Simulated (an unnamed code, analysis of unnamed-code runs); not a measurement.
# A hop of O in LaScO3 (Pnma), charge +2, part 2 of 4

Wanted: path and barrier of a jump of O in LaScO3 (Pnma) at charge +2. The case: V_O hop (3.0 Å), in a cell of 40 host atoms with 1 O taken out.

unnamed code; plane-wave PAW DFT, PBE; nudged elastic band between two relaxed defect structures at fixed charge in a uniform background.

So far: Set-up; Relaxation of the start point, charge +2.

## Step 3: Relaxation of the end point, charge +2

Level of this step: plane-wave PAW DFT, PBE; relaxation of all atoms of a defect supercell at fixed charge in a uniform background (unnamed code).

The end point is relaxed in the same cell and settings, so that the two energies compare.

qp2.end/input.yaml

```yaml
crystal:
  lattice:
    - [0.0, 8.14383348, 5.69789441]
    - [5.83496955, 0.0, 5.69789441]
    - [5.83496955, 8.14383348, 0.0]
  atoms:
    - { symbol: La, position: [0.15377151, 0.85806603, 0.09622849] }
    - { symbol: La, position: [0.65377151, 0.35806603, 0.59622849] }
[... 3 atom lines left out ...]
    - { symbol: La, position: [0.64193397, 0.84622849, 0.60806603] }
    - { symbol: La, position: [0.34622849, 0.64193397, 0.40377151] }
[... 2 atom lines left out ...]
    - { symbol: Sc, position: [0.75, 0.25, 0.25] }
    - { symbol: Sc, position: [0.25, 0.25, 0.75] }
[... 6 atom lines left out ...]
    - { symbol: O, position: [0.80693376, 0.09194801, 0.44306624] }
    - { symbol: O, position: [0.09194801, 0.30693376, 0.65805199] }
[... 4 atom lines left out ...]
    - { symbol: O, position: [0.17650896, 0.52702004, 0.76964742] }
[... 1 atom line left out ...]
    - { symbol: O, position: [0.02702004, 0.17650896, 0.02682359] }
    - { symbol: O, position: [0.52702004, 0.67650896, 0.52682359] }
[... 4 atom lines left out ...]
    - { symbol: O, position: [0.32349104, 0.97297996, 0.73035258] }
[... 1 atom line left out ...]
    - { symbol: O, position: [0.408373, 0.192147, 0.841627] }
[... 4 atom lines left out ...]
    - { symbol: O, position: [0.98035258, 0.72317641, 0.57349104] }
total_charge: 2
basis:
  ecutwfc: 420
  xc_grid: 2
hamiltonian:
  xc: pbe
kpoints:
  mp_grid: { grid: [1, 1, 1] }
scf:
  occupations: { method: fixed }
  max_iter: 60
output:
  forces: true
relax:
  f_tol: 0.015
  max_steps: 70
  random_displacement: { amplitude: 0.03, seed: 665 }
```

The run is started by

```bash
> dft run input.yaml --threads 4 --pin off --max-ram 7536MiB --backend cpu --events-out ev --progress --plain --runs-dir out
```

Numbers of over 12 decimals in the logs are rounded to 6 here.

Log:

```text
[...]
Crystal: 39 atoms, lattice volume = 541.517 Å³
Basis set: ecut = 420 eV, 10651 PW (Γ), exchange–correlation on 144×120×144 points (8 copies of the dense FFT grid, shifted against one another)
Bands: 195, of which v1, the nominal top of the filled ones, is band 156 counted from 1 (155 counted from 0)
Symmetry: 1 space group operations
k-points: 1
[...]
SCF iter   1: F=—  HF=-80239.604539 eV  |F-HF|=—  |Δ(HF+E_count)|=         —  Δρ=2.12e-2  dr2=7.18e0  ethr=1.77e-3  ⟨swp⟩=4.0  Hψ=677  notcnv=0  defer=35
[...]
SCF iter  10: F=-80237.499809 eV  HF=-80237.499808 eV  |F-HF|=3.36e-7  |Δ(HF+E_count)|=   1.12e-6  Δρ=9.50e-6  dr2=4.47e-7  ethr=1.80e-9  ⟨swp⟩=4.0  Hψ=540  notcnv=0
SCF 1 converged in 10 iterations: F = -80237.499809 eV  dr2 = 4.47e-7
[...]
- { symbol: Sc, position: [0.778791, 0.239834, 0.230377] }
    - { symbol: Sc, position: [0.232326, 0.241829, 0.772928] }
    - { symbol: Sc, position: [0.749993, 0.751590, 0.249588] }
    - { symbol: Sc, position: [0.003513, 0.498795, 0.502731] }
    - { symbol: Sc, position: [0.499162, 0.004309, -0.006523] }
    - { symbol: Sc, position: [-0.014182, 0.005590, 0.502142] }
    - { symbol: Sc, position: [0.508871, 0.497198, 0.001106] }
    - { symbol: O, position: [0.314822, 0.595942, 0.935474] }
    - { symbol: O, position: [0.787347, 0.102582, 0.454206] }
    - { symbol: O, position: [0.105431, 0.305394, 0.649764] }
    - { symbol: O, position: [0.590087, 0.819855, 0.158036] }
    - { symbol: O, position: [0.912601, 0.683422, 0.339920] }
    - { symbol: O, position: [0.180038, 0.906810, 0.564691] }
    - { symbol: O, position: [0.695201, 0.403975, 0.062247] }
    - { symbol: O, position: [0.201941, 0.525235, 0.736081] }
[...]
- { symbol: O, position: [0.225378, 0.965517, 0.232414] }
    - { symbol: O, position: [0.731159, 0.466535, 0.728110] }
    - { symbol: O, position: [0.465338, 0.229985, 0.075690] }
    - { symbol: O, position: [0.972649, 0.726633, 0.576221] }
[key lines of the parts left out:]
SCF converged after 7 iterations
Free energy (F): -80239.607584 eV
Fermi energy:    9.627042 eV
```

The job ended after 36 s (4 threads of Arm Neoverse N1, shared host; peak memory 0.77 GiB).

The steps of the relaxation:

```
step  energy less that of the first step (eV)  largest force component (eV/Å)
   1                                   0.0000                          3.1322
   2                                  -1.6058                          0.7699
   3                                  -1.8815                          0.4513
   4                                  -2.0363                          0.3430
   5                                  -2.0937                          0.0981
   6                                  -2.0967                          0.0835
   7                                  -2.1073                          0.0232
   8                                  -2.1078                          0.0039
```

The atoms that moved most (Å, from the sites as typed, ahead of the random displacement, the mean shift of all atoms taken out):

```
atom      dx      dy      dz  length
 O24  -0.206  -0.066   0.130   0.253
Sc10  -0.174   0.075   0.102   0.215
 La7   0.115  -0.152   0.089   0.210
 O32  -0.061  -0.123   0.140   0.196
 La3  -0.107  -0.069  -0.129   0.181
Sc11   0.086   0.043  -0.152   0.180
 La1  -0.075   0.122  -0.067   0.158
 O18   0.127  -0.069  -0.055   0.155
```

Neighbours of O34 at the end:

```
atom  distance (Å)
Sc11         2.087
Sc14         2.107
 La2         2.433
 La5         2.594
 O26         2.884
 O24         2.914
 O38         2.933
 O32         3.058
 O36         3.070
 O31         3.079
 O29         3.101
```

Read from the output:

* free energy: -80239.6076 eV
* largest move from the ideal geometry of this structure, a common shift of the far atoms taken out: 0.2550 Å

The relaxation gained 2.108 eV and ended with a largest force component of 0.0039 eV/Å. The end lies 0.157 eV above the start.

(Part 2 of 4 ends here.)

[Logs are printed without paths, hosts, clocks, repeated set-up lines and the standing remarks that a program may print on its own settings, such as how far it seeks lower states.]

[Hosts, paths, dates, database ids (printed as entryN), source tags and the programs' standing remarks are cut or masked in the printed files.]
